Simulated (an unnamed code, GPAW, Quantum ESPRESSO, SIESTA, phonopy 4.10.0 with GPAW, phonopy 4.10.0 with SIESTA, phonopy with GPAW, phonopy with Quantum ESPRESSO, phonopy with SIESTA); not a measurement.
# MgS (F-43m): bases and programs for finite displacements, part 2 of 3

Aim: the phonons of MgS (F-43m) from the forces of several programs and bases.

Quantum ESPRESSO 7.5; DFT LDA, scalar-relativistic, plane waves, PseudoDojo norm-conserving pseudopotentials (first level; the others are named where they enter).

So far. Step 5 (From forces to phonons, Quantum ESPRESSO LDA (own cell)): The lowest mode on the 2×2×2 mesh, acoustic ones at Γ apart, lies at 79 cm⁻¹. Step 6 (Relaxing the cell, GPAW LDA): Little changed from the start: no atom moved by 0.005 Å and no cell edge by 0.1 %.

**8. Force constants by phonopy, GPAW LDA (own cell)**

phonons.py

```python
import numpy as np
import phonopy

ph = phonopy.load('phonopy_disp.yaml', produce_fc=False, is_nac=False)
f = np.load('forces.npy')
ph.forces = f - f.mean(axis=1, keepdims=True)
ph.produce_force_constants()
ph.symmetrize_force_constants()
ph.run_mesh([2, 2, 2], is_gamma_center=True)
for q, w, x in zip(ph.mesh.qpoints, ph.mesh.weights, ph.mesh.frequencies):
    print('q', np.round(q, 4), 'weight', w, 'THz', np.round(x, 3))
ph.run_mesh([15, 15, 15], is_gamma_center=True)
ph.run_thermal_properties(temperatures=[100, 300], cutoff_frequency=0.05)
for t, F, S, C in zip(*ph.thermal_properties.thermal_properties):
    print(f'T {t:.0f} K  F {F:.3f} kJ/mol  S {S:.3f} J/K/mol  Cv {C:.3f} J/K/mol')
```

Started as:

```sh
$ python phonons.py
```

Numbers from this step:

```
mean frequency                                                     : 247.2 cm⁻¹
highest optical zone-centre mode (no LO-TO term)                   : 343.2 cm⁻¹
lowest optical zone-centre mode                                    : 343.2 cm⁻¹
lowest mode on the q mesh (acoustic ones at the zone centre apart) : 78.67 cm⁻¹
zero-point energy per atom                                         : 45.97 meV
vibrational entropy at 300 K                                       : 25.85 J/(mol atoms K)
```

No LO-TO term; unit eigenvectors of the mass-weighted matrix. Modes at Γ, with each element's share of the kinetic energy:

```
mode  frequency (cm⁻¹)  symmetry  Mg %  S %
   1               0.0        T2    43   57
   2               0.0        T2    43   57
   3               0.0        T2    43   57
   4             343.2        T2    57   43
   5             343.2        T2    57   43
   6             343.2        T2    57   43
```

Frequencies (cm⁻¹) at each irreducible wavevector; negative means imaginary. Frequencies by wavevector:

```
q (fractions)  star  mode 1  mode 2  mode 3  mode 4  mode 5  mode 6
        0 0 0     1       0       0       0   343.2   343.2   343.2
     -0.5 0 0     4   78.67   78.67     274     341     341   346.7
  -0.5 -0.5 0     3   118.3   118.3   286.2   339.4   339.4     347
```

Phonopy, no LO-TO term. The phonon branches at the labelled points (cm⁻¹):

```
    point  branch 1  branch 2  branch 3  branch 4  branch 5  branch 6
        Γ         0         0         0       343       343       343
  halfway        84        84       191       342       342       353
        X       118       118       286       339       339       347
  halfway       115       138       282       329       339       356
        U       107       171       270       316       340       363
jump to K       107       171       270       316       340       363
  halfway        58       115       195       341       343       352
        Γ         0         0         0       343       343       343
  halfway        55        55       182       342       342       352
        L        79        79       274       341       341       347
  halfway        98       150       264       321       341       361
        W       140       162       270       306       346       362
  halfway       129       140       278       321       343       358
        X       118       118       286       339       339       347
```

The phonon density of states has structure finer than the step of the table below, so its rows give means over 10 cm⁻¹, whole bins alone (the curve runs from -10 to 386 cm⁻¹). Peaks (cm⁻¹: height): Mg 104.5: 0.0123, 340.9: 0.0945, 353.3: 0.0424; S 104.5: 0.0146, 263.7: 0.0235, 340.9: 0.0781.

Phonopy on the run's constants, 17x17x17 mesh, Gaussian sigma 2.8 cm-1. The phonon density of states by wavenumber; means over each step; values in 1/cm⁻¹/cell:

```
wavenumber (cm⁻¹)       Mg        S
                0   2.5e-5   3.0e-5
               10   1.0e-4   1.3e-4
               20   2.8e-4   3.7e-4
               30   8.4e-4  0.00110
               40  0.00134  0.00175
               50  0.00234  0.00303
               60  0.00331  0.00423
               70  0.00560  0.00707
               80  0.00902   0.0112
               90   0.0103   0.0126
              100   0.0108   0.0129
              110   0.0107   0.0125
              120  0.00957   0.0111
              130  0.00650  0.00777
              140  0.00524  0.00674
              150  0.00550  0.00739
              160  0.00558  0.00796
              170  0.00480  0.00702
              180  0.00163  0.00251
              190  0.00106  0.00182
              200  0.00108  0.00196
              210  0.00136  0.00253
              220  0.00170  0.00340
              230  0.00207  0.00442
              240  0.00258  0.00607
              250  0.00343  0.00957
              260  0.00492   0.0192
              270  0.00239   0.0148
              280   2.3e-4  0.00399
              290   6.3e-6   3.7e-4
              300   3.2e-4   2.1e-5
              310  0.00795  0.00127
              320   0.0161  0.00460
              330   0.0187  0.00916
              340   0.0665   0.0536
              350   0.0395   0.0247
              360   0.0328   0.0187
              370  0.00369  0.00229
              380   1.1e-6   7.0e-7
```

Harmonic thermodynamic functions per atom, summed by phonopy over a mesh off the zone centre; melting is ignored. Thermodynamic functions:

```
T (K)  F_vib (meV/atom)  S (J/mol-atom/K)  C_V (J/mol-atom/K)
    0             45.97                 0                   0
   50             45.63             2.202               4.422
  100             43.23             7.205                10.7
  200             30.28             17.55               18.83
  300               7.6             25.85               21.84
  400            -22.68             32.33               23.11
  500            -58.98             37.56               23.74
  600            -100.2             41.92                24.1
  700            -145.7             45.66               24.32
  800            -194.7             48.91               24.46
  900            -246.9              51.8               24.56
 1000              -302             54.39               24.63
```

The highest mode goes from 364.9 cm⁻¹ in the first level to 364.9 cm⁻¹, in a cell 0.1 % smaller.

**9. The two compared: Quantum ESPRESSO LDA PseudoDojo 76 (own cell) and GPAW LDA 650 (own cell)**

Modes are matched by rank at each shared wavevector, so modes of unlike symmetry can be paired where their order differs.

Numbers from this step:

```yaml
root_mean_square_difference: 0.14 cm⁻¹
largest_difference: 0.29 cm⁻¹
root_mean_square_difference_on_the_path: 0.1 cm⁻¹
largest_difference_on_the_path: 0.3 cm⁻¹
```

The 12 of 15 modes that differ most. Frequencies side by side:

```
q (reciprocal lattice)  mode  Quantum ESPRESSO LDA PseudoDojo 76 (own cell) (cm⁻¹)  GPAW LDA 650 (own cell) (cm⁻¹)
                 0 0 0     4                                                 343.4                           343.2
                 0 0 0     5                                                 343.4                           343.2
                 0 0 0     6                                                 343.4                           343.2
              -0.5 0 0     1                                                 78.74                           78.67
              -0.5 0 0     3                                                 273.8                             274
              -0.5 0 0     4                                                 341.1                             341
              -0.5 0 0     5                                                 341.1                             341
              -0.5 0 0     6                                                 346.6                           346.7
           -0.5 -0.5 0     1                                                 118.2                           118.3
           -0.5 -0.5 0     2                                                 118.2                           118.3
           -0.5 -0.5 0     3                                                 286.1                           286.2
           -0.5 -0.5 0     6                                                 346.7                             347
```

Lines: Quantum ESPRESSO LDA PseudoDojo 76 (own cell). Phonon branches along the path, in cm⁻¹:

```
  point  branch 1  branch 2  branch 3  branch 4  branch 5  branch 6
      Γ         0         0         0       343       343       343
halfway        84        84       190       342       342       353
      X       118       118       286       340       340       347
halfway       115       138       281       328       340       355
      U       107       171       270       315       340       363
      K       107       171       270       315       340       363
halfway        58       115       195       341       343       352
      Γ         0         0         0       343       343       343
halfway        55        55       182       342       342       352
      L        79        79       274       341       341       347
halfway        98       150       264       321       341       361
      W       140       162       270       306       346       362
halfway       129       140       278       320       343       357
      X       118       118       286       340       340       347
```

The same for GPAW LDA 650 (own cell):

```
point  branch 1  branch 2  branch 3  branch 4  branch 5  branch 6
    Γ         0         0         0       343       343       343
    X       118       118       286       339       339       347
    U       107       171       270       316       340       363
    K       107       171       270       316       340       363
    Γ         0         0         0       343       343       343
    L        79        79       274       341       341       347
    W       140       162       270       306       346       362
    X       118       118       286       339       339       347
```

Differences on the mesh leave out the acoustic modes at Γ and count each listed wavevector once.

The largest difference on the solved modes is 0.29 cm⁻¹, 0.079 % of the first level's highest frequency.

**10. The level's own cell, SIESTA LDA DZP**

A level has its own equilibrium cell, which is sought here; levels that aren't relaxed below take the first one's cell. Strictly confined atomic orbitals (DZP) keep the basis small; forces then carry an error of the basis and a ripple from the real-space grid.

This step: DFT LDA, numerical atomic orbitals (DZP), PseudoDojo norm-conserving pseudopotentials converted to PSML (SIESTA 5.4.2).

relax.py

```python
import os
import numpy as np
from ase.io import read, write
from ase.units import Rydberg
from ase.calculators.siesta import Siesta
from ase.calculators.siesta.parameters import Species
from ase.constraints import FixSymmetry
from ase.optimize import BFGS
from ase.filters import FrechetCellFilter

def calculator(label):
    return Siesta(label='siesta', directory=label, command='mpirun -n 4 siesta < PREFIX.fdf > PREFIX.out', xc='PW92', basis_set='DZP',
                  energy_shift=0.002 * Rydberg, mesh_cutoff=800 * Rydberg, spin='non-polarized', pseudo_path=os.path.abspath('pseudo'), symlink_pseudos=True,
                  species=[Species(symbol=e, basis_set='DZP', pseudopotential=e + '.psml') for e in ['Mg', 'S']],
                  fdf_arguments={'kgrid.MonkhorstPack': ['6 0 0 0.0', '0 6 0 0.0', '0 0 6 0.0'], 'SCF.DM.Tolerance': 1e-6, 'MaxSCFIterations': 200, 'SCF.MustConverge': True,
                                 'ElectronicTemperature': '0.01 eV', 'SCF.Mixer.Weight': 0.2, 'SCF.Mixer.History': 8, 'Diag.ParallelOverK': True,
                                 'Grid.CellSampling': ['0.5 0.5 0.0', '0.5 0.0 0.5', '0.0 0.5 0.5']})

atoms = read('POSCAR')
atoms.set_constraint(FixSymmetry(atoms, symprec=1e-3))
atoms.calc = calculator('relax')
opt = BFGS(FrechetCellFilter(atoms), trajectory='relax.traj')
if not opt.run(fmax=0.002, steps=80):
    raise RuntimeError('relaxation not converged')
print('cell', atoms.cell.cellpar().round(4), 'volume per atom', round(atoms.get_volume() / len(atoms), 4))
```

POSCAR

```
Mg S 
 1.0000000000000000
    -2.7982442999999995    0.0000000000000000    2.7982442999999990
     0.0000000000000000    2.7982442999999995    2.7982442999999990
    -2.7982442999999995    2.7982442999999995    0.0000000000000000
 Mg  S  
   1   1
Direct
 -0.0000000000000000  0.0000000000000000 -0.0000000000000000
  0.7500000000000001  0.7500000000000001  0.7499999999999998
```

Started as:

```sh
$ python relax.py
```

Relaxation path:

```
step  energy less that of the first step (eV)  largest force (eV/Å)  volume (Å³)
   1                                   0.0000                0.0001        43.82
   2                                  -0.0050                0.0001        44.16
   3                                  -0.0155                0.0002        45.71
   4                                  -0.0155                0.0002        45.78
```

```
conventional cell, symmetrised  before  after  change
                         a (Å)   5.596  5.679  +1.5 %
                         b (Å)   5.596  5.679  +1.5 %
                         c (Å)   5.596  5.679  +1.5 %
              volume (Å³/atom)   21.91  22.89  +4.5 %
```

Final coordinates:

```
Mg S
1.0
    -2.83929    0.00000    2.83929
     0.00000    2.83929    2.83929
    -2.83929    2.83929    0.00000
Mg S
1 1
Direct
  0.00000 0.00000 0.00000
  0.75000 0.75000 0.75000
```

Worked out from the results:

```
volume per atom : 22.89 Å³
```

Its volume is 4.5 % above that of the first level, more than one functional should allow: the basis or the potentials of one of the two are at fault.

**11. Forces on displaced supercells, SIESTA LDA DZP (own cell)**

forces.py

```python
import os
import numpy as np
from ase.io import read, write
from ase.units import Rydberg
from ase.calculators.siesta import Siesta
from ase.calculators.siesta.parameters import Species
from glob import glob

def calculator(label):
    return Siesta(label='siesta', directory=label, command='mpirun -n 4 siesta < PREFIX.fdf > PREFIX.out', xc='PW92', basis_set='DZP',
                  energy_shift=0.002 * Rydberg, mesh_cutoff=800 * Rydberg, spin='non-polarized', pseudo_path=os.path.abspath('pseudo'), symlink_pseudos=True,
                  species=[Species(symbol=e, basis_set='DZP', pseudopotential=e + '.psml') for e in ['Mg', 'S']],
                  fdf_arguments={'kgrid.MonkhorstPack': ['3 0 0 0.0', '0 3 0 0.0', '0 0 3 0.0'], 'SCF.DM.Tolerance': 1e-6, 'MaxSCFIterations': 200, 'SCF.MustConverge': True,
                                 'ElectronicTemperature': '0.01 eV', 'SCF.Mixer.Weight': 0.2, 'SCF.Mixer.History': 8, 'Diag.ParallelOverK': True,
                                 'Grid.CellSampling': ['0.5 0.5 0.0', '0.5 0.0 0.5', '0.0 0.5 0.5']})

forces = []
for name in sorted(glob('POSCAR-*')):
    atoms = read(name, format='vasp')
    atoms.calc = calculator(name.replace('POSCAR', 'disp'))
    forces.append(atoms.get_forces())
    print(name, 'energy', round(atoms.get_potential_energy(), 6), 'eV  largest force', round(float(abs(forces[-1]).max()), 5), 'eV/A', flush=True)
np.save('forces.npy', np.array(forces))
```

POSCAR

```
Mg S 
 1.0000000000000000
    -2.8392949999999999    0.0000000000000000    2.8392949999999995
     0.0000000000000000    2.8392949999999968    2.8392949999999995
    -2.8392949999999995    2.8392949999999972    0.0000000000000000
 Mg  S  
   1   1
Direct
 -0.0000000000000000  0.0000000000000000  0.0000000000000000
  0.7500000000000001  0.7499999999999998  0.7500000000000000
```

displace.py

```python
import phonopy
from phonopy.interface.calculator import read_crystal_structure, write_supercells_with_displacements

cell, info = read_crystal_structure('POSCAR', interface_mode='vasp')
ph = phonopy.Phonopy(cell, supercell_matrix=[2, 2, 2], primitive_matrix='P')
ph.generate_displacements(distance=0.02)
write_supercells_with_displacements('vasp', ph.supercell, ph.supercells_with_displacements)
ph.save('phonopy_disp.yaml')
print(len(ph.supercells_with_displacements), 'displaced supercells of', len(ph.supercell), 'atoms')
```

Started as:

```sh
$ python displace.py
$ python forces.py
```

Numbers from this step:

- net force left over, by displaced cell: 0.00133, 0.00118 eV/Å

The largest force components lie between 0.099 and 0.11 eV/Å.

**12. From forces to phonons, SIESTA LDA DZP (own cell)**

phonons.py is that of step 8.

Started as:

```sh
$ python phonons.py
```

Worked out from the results:

```yaml
mean_frequency: 242.1 cm⁻¹
debye_temperature_second_moment: 495 K
logarithmic_mean_frequency: 206.1 cm⁻¹
highest_optical_zone_centre_mode_no_lo_to_term: 342.3 cm⁻¹
lowest_optical_zone_centre_mode: 342.3 cm⁻¹
lowest_mode_on_the_q_mesh_acoustic_ones_at_the_zone_centre_apart: 67.26 cm⁻¹
zero_point_energy_per_atom: 45.02 meV
heat_capacity_at_300_k: 21.91 J/(mol atoms K)
vibrational_entropy_at_300_k: 26.84 J/(mol atoms K)
```

No LO-TO term; unit eigenvectors of the mass-weighted matrix. Modes at Γ, with each element's share of the kinetic energy:

```
mode  frequency (cm⁻¹)  symmetry  Mg %  S %
   1               0.0        T2    43   57
   2               0.0        T2    43   57
   3               0.0        T2    43   57
   4             342.3        T2    57   43
   5             342.3        T2    57   43
   6             342.3        T2    57   43
```

Frequencies (cm⁻¹) at each irreducible wavevector; negative means imaginary. Frequencies by wavevector:

```
q (fractions)  star  mode 1  mode 2  mode 3  mode 4  mode 5  mode 6
        0 0 0     1       0       0       0   342.3   342.3   342.3
     -0.5 0 0     4   67.26   67.26     271   339.4   339.4   339.8
  -0.5 -0.5 0     3   103.2   103.2   279.7   336.9   336.9   349.4
```

The highest mode goes from 365 cm⁻¹ in the first level to 362 cm⁻¹, in a cell 4.5 % larger, which alone would push it that way.

[end of part 2 of 3]

[Host names and launcher messages were left out of these logs when they were recorded.]

[Logs are printed without paths, hosts, clocks, repeated set-up lines and the standing remarks that a program may print on its own settings, such as how far it seeks lower states.]

[Hosts, paths, dates, database ids (printed as entryN), source tags and the programs' standing remarks are cut or masked in the printed files.]
